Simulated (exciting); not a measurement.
Consider ZnGa2S4, space group P-42m.

```xyz
7
Lattice="5.1945 0.0000 0.0000 0.0000 5.1945 0.0000 0.0000 0.0000 5.3687" Properties=species:S:1:pos:R:3 pbc="T T T"
Ga    2.5973    0.0000    2.6843
Ga    0.0000    2.5973    2.6843
Zn    0.0000    0.0000    0.0000
S     3.8319    1.3627    4.0547
S     1.3627    3.8319    4.0547
S     1.3627    1.3627    1.3140
S     3.8319    3.8319    1.3140
```

Absorber: atom 4, with nearest neighbours 2 Ga at 2.29 Å and 1 Zn at 2.33 Å (site symmetry m). Method: exciting, all-electron LAPW+lo, LDA, exchange and screened direct term (singlet BSE), 3×3×2 shifted k points, 48 conduction bands, |G+q| up to 3 bohr⁻¹, full RPA screening with nempty = 85, Lorentzian half width 0.45 eV.

**Question.** Predict the S K near-edge structure at this level.

Bound core exciton? Undecided on this mesh: the first bright state (over 5 % of the brightest) lies at -0.27 eV from the Kohn–Sham onset and at -1.21 eV from the lowest bare transition of its own mesh. Maxima (height): 0.0 eV (1.00), 2.6 eV (0.65), 7.2 eV (0.40) and 13.2 eV (0.27).

Energy from the Kohn–Sham onset, core level to the lowest empty state found on the meshes used; Im ε in relative units:

```csv
E (eV),Im ε
-4.5,0.02
-4.0,0.03
-3.5,0.03
-3.0,0.04
-2.5,0.05
-2.0,0.08
-1.5,0.12
-1.0,0.23
-0.5,0.57
0.0,0.99
0.5,0.77
1.0,0.68
1.5,0.65
2.0,0.58
2.5,0.64
3.0,0.59
3.5,0.49
4.0,0.42
4.5,0.41
5.0,0.38
5.5,0.36
6.0,0.34
6.5,0.34
7.0,0.39
7.5,0.39
8.0,0.35
8.5,0.33
9.0,0.31
9.5,0.25
10.0,0.19
10.5,0.18
11.0,0.19
11.5,0.20
12.0,0.23
12.5,0.24
13.0,0.27
13.5,0.27
14.0,0.27
14.5,0.23
15.0,0.23
15.5,0.22
16.0,0.20
16.5,0.20
17.0,0.22
```

With 18 k points the binding energies are rough, and fine structure above the first lines is partly noise of the mesh. Exchange and the short-range direct term aren't converged in the kernel cutoff. The zero comes from the unshifted 3×3×3 ground-state mesh; it is exact only where the band minimum lies on that mesh. The Kohn–Sham onset, 2392 eV, is no photon energy (tabulated edge of the element: 2472 eV): the scale needs a rigid shift. Bands and screening come from semilocal DFT, whose small gap overscreens. Vibrations and energy-dependent lifetimes are left out. The structure is a Materials Project entry, computed there, and may be a hypothetical form.

Measured cost of this study's runs, whether or not they are used above (exciting, LDA, LAPW, ZnGa2S4, 7 atoms), all on 2 MPI ranks of Intel Xeon at 2.70GHz, shared host:

| run | k-mesh | empty bands | runs | wall time |
| --- | --- | --- | --- | --- |
| SCF | 3×3×3 | – | 2 | 99 s to 1.7 min each |
| core-level BSE | 3×3×2 | 48 | 1 | 35 min |

Each time is that of one step. Some steps read the files of earlier runs, which need not all be listed here.

[Banner, clock and machine lines of the logs are left out without a mark of their own.]

[Logs are printed without paths, hosts, clocks, repeated set-up lines and the standing remarks that a program may print on its own settings, such as how far it seeks lower states.]

[Hosts, paths, dates, database ids (printed as entryN), source tags and the programs' standing remarks are cut or masked in the printed files.]
